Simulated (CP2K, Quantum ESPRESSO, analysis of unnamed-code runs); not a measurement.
# Ga_Sn in SnO2 (P4_2/mnm): how far do the levels depend on the basis and the functional? (CP2K)

Question: at which Fermi levels does Ga_Sn in SnO2 (P4_2/mnm) change its charge, and how much of the answer depends on the basis and the functional? The model is a cell of 72 host atoms with 1 Sn taken out and 1 Ga put in.

Program: CP2K 2026.2. Level of theory: CP2K Gaussian and plane waves DFT, PBEsol, SR-DZVP basis, GTH potentials; charged supercells in a uniform background, point-charge correction with alignment at far sites; energies and band edges count from a defect-free reference that was run again at each level. Results are calculated unless marked as measured.

Experimental background.

“Tunable Transparent Conductors Based on SnO2: Theoretical and Experimental Studies of Codoping” (2024, pmc:11656248) quotes from earlier work for SnO2, rutile (undoped SnO2, value from earlier experiment): band gap (band gap of undoped SnO2, quoted experimental value) about 3.6 eV [Literature value quoted in passing in the theory part as a benchmark; sample form …].

### 1. The starting structure

The cell holds 72 atoms: 23 Sn, 48 O and 1 Ga. Cell: a = 9.530 Å, b = 9.530 Å, c = 9.622 Å, α = 90.0°, β = 90.0°, γ = 90.0°. It derives from SnO2 (space group P4_2/mnm). Nearest the centre at fractional (0.501, 0.500, 0.672): Ga68 at 0.00 Å, O18 at 2.09 Å, O71 at 2.09 Å, O28 at 2.10 Å, O34 at 2.10 Å, O51 at 2.10 Å, O45 at 2.10 Å, Sn56 at 3.06 Å.

The host's dielectric constants go in as inputs: (4.78, 4.78, 4.97) for the electrons alone, (13.78, 13.78, 10.42) with the ions, from a response run on this crystal (DFPT, PBEsol, Quantum ESPRESSO) at that run's own cell.

The cell's shortest repeat is 9.5 Å.

The lattice is that of the generated start and is not relaxed at this level, so the cell is under some stress. The defect cells started from host positions that belonged to a slightly different cell and were relaxed from there (far atoms can keep part of that offset, which is not corrected); the defect-free reference was therefore run again, with its atoms relaxed in this cell from the symmetric sites after random displacements of about 0.02 Å, and all energies, band edges, site potentials and the largest displacements by state count from it. The distances above are those of the first positions.

### 2. Band edges

Levels are counted from the valence top, which comes from the defect-free supercell, zone centre alone; the energy of the host comes from the defect-free supercell at the defects' own k-points, so that the host's part of the sampling error cancels.

The reference run again (same program, basis, grids and k-point as the defect cells; input and log not shown here) gives a total energy of -23162.550 eV, 3.817 eV below the mismatched cell, a highest filled level at 4.792 eV and a lowest empty one at 5.567 eV on its own zero.

The gap at this level is 0.78 eV. The plane-wave run of the sampling test gives 0.91 eV with the same functional, on its own k-points and positions; whether basis, potentials, k-points or positions make the difference was not traced.

Test of the sampling: at the zone centre alone the host's energy lies 17 meV an atom above its value on a dense mesh of the primitive cell, both taken in plane waves, close enough for the relaxations, while formation energies at this sampling may be off by a tenth of an eV or more.

### 3. Relaxing each charge state

Each state starts from the atoms near the defect displaced at random, so that no symmetry of the ideal site is imposed. An odd electron count needs spin polarisation, and the total moment is held fixed to keep the state apart from its neighbours in spin. Charge 0 is shown in full.

The input, defect.inp:

```
&GLOBAL
  PROJECT defect
  RUN_TYPE GEO_OPT
  PRINT_LEVEL LOW
&END GLOBAL
&FORCE_EVAL
  METHOD QS
  &DFT
    BASIS_SET_FILE_NAME BASIS_MOLOPT
    POTENTIAL_FILE_NAME GTH_POTENTIALS
    UKS T
    MULTIPLICITY 2
    &MGRID
      CUTOFF 500
      REL_CUTOFF 45
      NGRIDS 5
    &END MGRID
    &QS
      METHOD GPW
      EPS_DEFAULT 1.0E-10
      EXTRAPOLATION USE_PREV_P
    &END QS
    &SCF
      SCF_GUESS ATOMIC
      EPS_SCF 1.0E-5
      MAX_SCF 150
      ADDED_MOS 16 16
      CHOLESKY OFF
      EPS_EIGVAL 1.0E-7
      &DIAGONALIZATION ON
        ALGORITHM STANDARD
      &END DIAGONALIZATION
      &MIXING ON
        METHOD BROYDEN_MIXING
        ALPHA 0.2
        BETA 1.5
        NBUFFER 8
      &END MIXING
      &SMEAR ON
        METHOD FERMI_DIRAC
        ELECTRONIC_TEMPERATURE [K] 116.045
        FIXED_MAGNETIC_MOMENT 1
      &END SMEAR
    &END SCF
    &XC
      &XC_FUNCTIONAL
        &GGA_X_PBE_SOL
        &END GGA_X_PBE_SOL
        &GGA_C_PBE_SOL
        &END GGA_C_PBE_SOL
      &END XC_FUNCTIONAL
    &END XC
    &PRINT
      &KPOINTS ON
      &END KPOINTS
      &MULLIKEN ON
        &EACH
          QS_SCF 0
          GEO_OPT 0
          CELL_OPT 0
          MD 0
        &END EACH
        ADD_LAST NUMERIC
      &END MULLIKEN
      &MO ON
        ENERGIES T
        OCCUPATION_NUMBERS T
        &EACH
          QS_SCF 0
          GEO_OPT 0
          CELL_OPT 0
          MD 0
        &END EACH
        ADD_LAST NUMERIC
      &END MO
      &E_DENSITY_CUBE ON
        STRIDE 2 2 2
        &EACH
          QS_SCF 0
          GEO_OPT 0
          CELL_OPT 0
          MD 0
        &END EACH
        ADD_LAST NUMERIC
      &END E_DENSITY_CUBE
      &V_HARTREE_CUBE ON
        STRIDE 2 2 2
        &EACH
          QS_SCF 0
          GEO_OPT 0
          CELL_OPT 0
          MD 0
        &END EACH
        ADD_LAST NUMERIC
      &END V_HARTREE_CUBE
    &END PRINT
  &END DFT
  &SUBSYS
    &CELL
      A 9.5296360000 0.0000000000 0.0000000000
      B 0.0000000000 9.5296360000 0.0000000000
      C 0.0000000000 0.0000000000 9.6224994000
      PERIODIC XYZ
    &END CELL
    &COORD
      Sn  2.3569346667 2.3731520694 1.5538799306
      Sn  -0.0424703333 -0.0460779306 -0.0973150694
      O   0.8865816667 3.8622940694 1.5423259306
      O   3.8202516667 0.8783390694 1.5418909306
      O   1.4348086667 1.4427070694 -0.0853460694
      O   3.2468978755 3.2897269470 -0.1088242916
      Sn  2.3787807267 2.3695829831 4.8790429575
      Sn  -0.0419473333 -0.0454579306 3.1826549306
      O   0.9125912203 3.8898140354 4.7920481975
      O   3.7791552189 0.8559493639 4.8363755397
      O   1.4346306667 1.4430370694 3.1946309306
      O   3.2756446289 3.3411062208 3.1893139218
      Sn  2.4058818122 2.3723281197 8.1020489059
      Sn  -0.0414393333 -0.0454719306 6.4621509306
      O   0.8428692321 3.8761831348 8.1234702937
      O   3.8498183489 0.8390900330 8.1100097182
      O   1.4330496667 1.4435660694 6.4740329306
      O   3.2582818970 3.2608844401 6.4971266225
      Sn  2.3722696667 7.1685520694 1.5569789306
      Sn  -0.0495013333 4.7801080694 -0.0966500694
      O   0.8876456667 8.6474510694 1.5422639306
      O   3.8759056667 5.7176060694 1.5432689306
      O   1.4567406667 6.2303590694 -0.0826950694
      O   3.3033746667 8.0868140694 -0.0830710694
      Sn  2.4141634983 7.1827407212 4.8521134645
      Sn  -0.0493113333 4.7804450694 3.1827929306
      O   0.8867376667 8.6474570694 4.8214899306
      O   3.8067741920 5.6553662716 4.8612739223
      O   1.4549426667 6.2312390694 3.1956509306
      O   3.3054356667 8.0833060694 3.1985089306
      Sn  2.4008281172 7.1410577631 8.1474361464
      Sn  -0.0493473333 4.7794300694 6.4632809306
      O   0.8873726667 8.6472030694 8.1016049306
      O   3.8879313150 5.7538138719 8.1356655195
      O   1.4970587195 6.2119482068 6.4980867468
      O   3.3539992905 8.0809640555 6.4682835309
      Sn  7.1771496667 2.3628770694 1.5571649306
      Sn  4.7598206667 -0.0363959306 -0.0966010694
      O   5.6770496667 3.8162930694 1.5444499306
      O   8.6613156667 0.8836410694 1.5422669306
      O   6.2421386667 1.4415660694 -0.0817510694
      O   8.0964386667 3.3019380694 -0.0814940694
      Sn  7.1718646883 2.3821911486 4.8823473048
      Sn  4.7593486667 -0.0360569306 3.1826999306
      O   5.7191832510 3.8320274114 4.8371941995
      O   8.6613746667 0.8833460694 4.8218659306
      O   6.2426436667 1.4412860694 3.1972749306
      O   8.0971056667 3.3019660694 3.1979789306
      Sn  7.1302488781 2.3629205382 8.0994177377
      Sn  4.7593836667 -0.0361369306 6.4624379306
      O   5.6292638701 3.8343842992 8.1025847264
      O   8.6614126667 0.8835420694 8.1022559306
      O   6.2757261585 1.4367470546 6.4398426433
      O   8.0816861156 3.2729710308 6.5161650038
      Sn  7.1651766667 7.1761890694 1.5555389306
      Sn  4.8108024775 4.7601117140 -0.0637513570
      O   5.6803256667 8.6490590694 1.5429559306
      O   8.6658936667 5.7181870694 1.5428659306
      O   6.2917452298 6.2650472198 -0.0716632606
      O   8.0979846667 8.0998630694 -0.0846990694
      Sn  7.1277578345 7.2074602133 4.8279225132
      Sn  4.7502617692 4.7431312108 3.2263492079
      O   5.6695621192 8.6141123754 4.7865156145
      O   8.6363171261 5.7139439859 4.8619180169
      O   6.2782455936 6.2484975901 3.2385457458
      O   8.0980766667 8.0996840694 3.1952699306
      Sn  7.1580906633 7.1278506243 8.1107174638
      Ga  4.8032663798 4.7964505911 6.4472950266
      O   5.6640860258 8.6414792836 8.1489415075
      O   8.6812304234 5.6774534313 8.0771018551
      O   6.2911018570 6.2584751206 6.4925324089
      O   8.0986716667 8.0998410694 6.4750839306
    &END COORD
    &KIND Sn
      BASIS_SET DZVP-MOLOPT-SR-GTH-q4
      POTENTIAL GTH-PBE-q4
    &END KIND
    &KIND O
      BASIS_SET DZVP-MOLOPT-SR-GTH-q6
      POTENTIAL GTH-PBE-q6
    &END KIND
    &KIND Ga
      BASIS_SET DZVP-MOLOPT-SR-GTH-q13
      POTENTIAL GTH-PBE-q13
    &END KIND
    &PRINT
      &ATOMIC_COORDINATES ON
      &END ATOMIC_COORDINATES
      &CELL ON
      &END CELL
    &END PRINT
  &END SUBSYS
  &PRINT
    &FORCES ON
    &END FORCES
  &END PRINT
&END FORCE_EVAL
&MOTION
  &GEO_OPT
    OPTIMIZER BFGS
    MAX_ITER 80
    MAX_FORCE [eV*angstrom^-1] 0.04
    RMS_FORCE [eV*angstrom^-1] 0.04
    MAX_DR 5.0E-2
    RMS_DR 3.0E-2
  &END GEO_OPT
  &PRINT
    &TRAJECTORY ON
    &END TRAJECTORY
    &CELL ON
    &END CELL
    &FORCES ON
    &END FORCES
    &RESTART OFF
    &END RESTART
    &RESTART_HISTORY OFF
    &END RESTART_HISTORY
  &END PRINT
&END MOTION
```

Run with:

```console
$ OMP_NUM_THREADS=1 cp2k.psmp -i defect.inp -o defect.out
```

Numbers of over 12 decimals in the logs are rounded to 6 here.

Output:

```text
CP2K| version string:                                       CP2K version 2026.2
 CP2K| Input file name                                                defect.inp

[...]
GLOBAL| Basis set file name                                        BASIS_MOLOPT
 GLOBAL| Potential file name                                      GTH_POTENTIALS
[...]
GLOBAL| Project name                                                     defect
 GLOBAL| Run type                                                        GEO_OPT
[...]
GLOBAL| Total number of message passing processes                             1
 GLOBAL| Number of threads for this process                                    1
[...]
CELL| Volume [angstrom^3]:                                           873.857298
 CELL| Vector a [angstrom]:       9.530     0.000     0.000   |a| =     9.529636
 CELL| Vector b [angstrom]:       0.000     9.530     0.000   |b| =     9.529636
 CELL| Vector c [angstrom]:       0.000     0.000     9.622   |c| =     9.622499
 CELL| Angle (b,c), alpha [degree]:                                    90.000000
 CELL| Angle (a,c), beta  [degree]:                                    90.000000
 CELL| Angle (a,b), gamma [degree]:                                    90.000000
 CELL| Numerically orthorhombic:                                             YES
 CELL| Periodicity                                                           XYZ

[...]
TOTAL NUMBERS AND MAXIMUM NUMBERS

  Total number of            - Atomic kinds:                                   3
                             - Atoms:                                         72
                             - Shell sets:                                    72
                             - Shells:                                       362
                             - Primitive Cartesian functions:                361
                             - Cartesian basis functions:                   1024
                             - Spherical basis functions:                    948

  Maximum angular momentum of- Orbital basis functions:                        3
                             - Local part of the GTH pseudopotential:          2
                             - Non-local part of the GTH pseudopotential:      4

 MODULE QUICKSTEP: ATOMIC COORDINATES IN ANGSTROM

   Atom Kind Element         X             Y             Z       Z(eff)     Mass
[... as in the input ...]

 SCF PARAMETERS         Density guess:                                    ATOMIC
                        --------------------------------------------------------
                        max_scf:                                             150
                        max_scf_history:                                       0
                        max_diis:                                              4
                        --------------------------------------------------------
                        eps_scf:                                        1.00E-05
                        eps_scf_history:                                0.00E+00
                        eps_diis:                                       1.00E-01
                        eps_eigval:                                     1.00E-07
                        --------------------------------------------------------
                        level_shift [a.u.]:                             0.000000
                        added MOs                                        16   16
                        --------------------------------------------------------
                        Mixing method:                            BROYDEN_MIXING
                                                charge density mixing in g-space
                        --------------------------------------------------------
                        Smear method:                                FERMI_DIRAC
                        Electronic temperature [K]:                        116.0
[...]
Number of occupied orbitals:                                                196
 Number of molecular orbitals:                                               212

 Number of orbital functions:                                                948
 Number of independent orbital functions:                                    948

 SCF WAVEFUNCTION OPTIMIZATION

  Step     Update method    Convergence         Total energy    Change
  ------------------------------------------------------------------------------
[...]
5 Broy./Diag. 0.20E+00     0.00002827      -922.1257587021  1.15E-05
     6 Broy./Diag. 0.20E+00     0.00001904      -922.1257489247  9.78E-06
     7 Broy./Diag. 0.20E+00     0.00000210      -922.1257577914 -8.87E-06

  *** SCF run converged in     7 steps ***

  Electronic density on regular grids:       -392.9999999971        0.0000000029
  Core density on regular grids:              392.9999999508       -0.0000000492
  Total charge density on r-space grids:       -0.0000000464
  Total charge density g-space grids:          -0.0000000464

  Overlap energy of the core charge distribution:               1.75129e-06
  Self energy of the core charge distribution:              -2262.140095
  Core Hamiltonian energy:                                    636.505704
  Hartree energy:                                             906.161809
  Exchange-correlation energy:                               -202.653178
  Electronic entropic energy:                                  -4.6e-13
  Fermi energy:                                                 0.178499

  Total energy:                                              -922.125758
  Total energy (extrapolated to T->0):                       -922.125758

 MO| ALPHA EIGENVALUES AND OCCUPATION NUMBERS
 MO|
 MO|  Index      Eigenvalue [a.u.]        Eigenvalue [eV]             Occupation
 [... lower levels ...]
 MO|    188               0.144479               3.931482               1.000000
 MO|    189               0.146496               3.986354               1.000000
 MO|    190               0.147239               4.006575               1.000000
 MO|    191               0.147988               4.026972               1.000000
 MO|    192               0.148254               4.034203               1.000000
 MO|    193               0.148685               4.045919               1.000000
[...]
MO| Sum:                                                             197.000000
 MO| E(Fermi):            0.190270 a.u.          5.177504 eV
 MO| Band gap:            0.029966 a.u.          0.815408 eV

 MO| BETA EIGENVALUES AND OCCUPATION NUMBERS
 MO|
 MO|  Index      Eigenvalue [a.u.]        Eigenvalue [eV]             Occupation
 [... lower levels ...]
[...]
MO|    210               0.351082               9.553414               0.000000
 MO|    211               0.377056              10.260210               0.000000
 MO|    212               0.377751              10.279133               0.000000
 MO| Sum:                                                             196.000000
 MO| E(Fermi):            0.166728 a.u.          4.536894 eV

  Integrated spin density:                                          1.0000000000
  Integrated absolute spin density:                                 1.1702778034

 The sum of alpha and beta density is written in Cube    file format to the file:

 defect-ELECTRON_DENSITY-1_11.cube

 The spin density is written in Cube    file format to the file:

 defect-SPIN_DENSITY-1_11.cube

 !-----------------------------------------------------------------------------!
                     Mulliken Population Analysis

 #  Atom  Element  Kind  Atomic population (alpha,beta) Net charge  Spin moment
       1     Sn       1         1.152974     1.157795     1.689231    -0.004821
       2     Sn       1         1.158787     1.163503     1.677711    -0.004716
       3     O        2         3.426956     3.412915    -0.839871     0.014041
       4     O        2         3.427094     3.413605    -0.840699     0.013488
       5     O        2         3.425759     3.409607    -0.835366     0.016152
       6     O        2         3.431229     3.411043    -0.842273     0.020186
[...]
70     O        2         3.427925     3.410078    -0.838004     0.017847
      71     O        2         3.389366     3.312702    -0.702068     0.076665
      72     O        2         3.425133     3.404135    -0.829268     0.020998
 # Total charge and spin      197.000000   196.000000     0.000000     1.000000

 !-----------------------------------------------------------------------------!

 ENERGY| Total FORCE_EVAL ( QS ) energy [hartree]           -922.125758
```

The job ended after 85 min (1 thread of Arm Neoverse V2, shared host; peak memory 2.9 GiB).

The trajectory file begins after the first move, so step 0 below is not the start; the moves count from the displaced start. The last entry is the final structure solved once more.

The steps of the relaxation:

```tsv
step	energy less that of the first step (eV)
0	0.0000
1	-0.6857
2	-0.7950
3	-0.8302
4	-0.8393
5	-0.8427
6	-0.8447
7	-0.8465
8	-0.8493
9	-0.8516
10	-0.8536
11	-0.8534
```

The atoms that moved most (Å, the mean shift of all atoms taken out):

```tsv
atom	dx	dy	dz	length
O34	-0.015	-0.090	-0.174	0.196
O71	-0.089	-0.109	-0.079	0.161
O18	0.079	0.107	-0.082	0.156
O51	0.032	0.023	-0.143	0.148
Sn31	0.018	-0.021	-0.140	0.143
O6	0.061	0.021	0.115	0.132
O69	0.019	-0.039	-0.122	0.129
O15	0.077	-0.030	-0.092	0.124
```

Neighbours of Ga68 at the end:

```tsv
atom	distance (Å)
O34	1.988
O51	1.989
O28	1.995
O45	1.995
O18	1.997
O71	1.997
Sn56	3.160
Sn62	3.169
```

Energies on the run's own zero. States near gap, by row:

```tsv
spin	k	band	energy (eV)	filled by count
up	0	193	4.046	1
up	0	194	4.091	1
up	0	195	4.115	1
up	0	196	4.171	1
up	0	197	4.681	1
up	0	198	5.496	0
up	0	199	8.681	0
up	0	200	8.705	0
up	0	201	8.737	0
down	0	192	4.093	1
down	0	193	4.159	1
down	0	194	4.203	1
down	0	195	4.218	1
down	0	196	4.293	1
down	0	197	4.781	0
down	0	198	5.506	0
down	0	199	8.695	0
down	0	200	8.72	0
```

(Part 1 of 2 ends here.)

[Logs are printed without paths, hosts, clocks, repeated set-up lines and the standing remarks that a program may print on its own settings, such as how far it seeks lower states.]

[Hosts, paths, dates, database ids (printed as entryN), source tags and the programs' standing remarks are cut or masked in the printed files.]

[For some hosts the program warned that the k-mesh of the response run may be too coarse for force constants and the static dielectric constant; such warnings are not shown here.]

[Charge tables in the logs are Mulliken or Hirshfeld populations, whose sizes and signs can differ; where basis functions stand at a vacancy, SIESTA counts their charge against the missing atom's valence.]

[In relaxation paths of CP2K, step 0 can be the structure after the first move, since the trajectory file begins there, and the last row can be the final structure solved once more.]

[This study's Quantum ESPRESSO runs used version 7.5.]
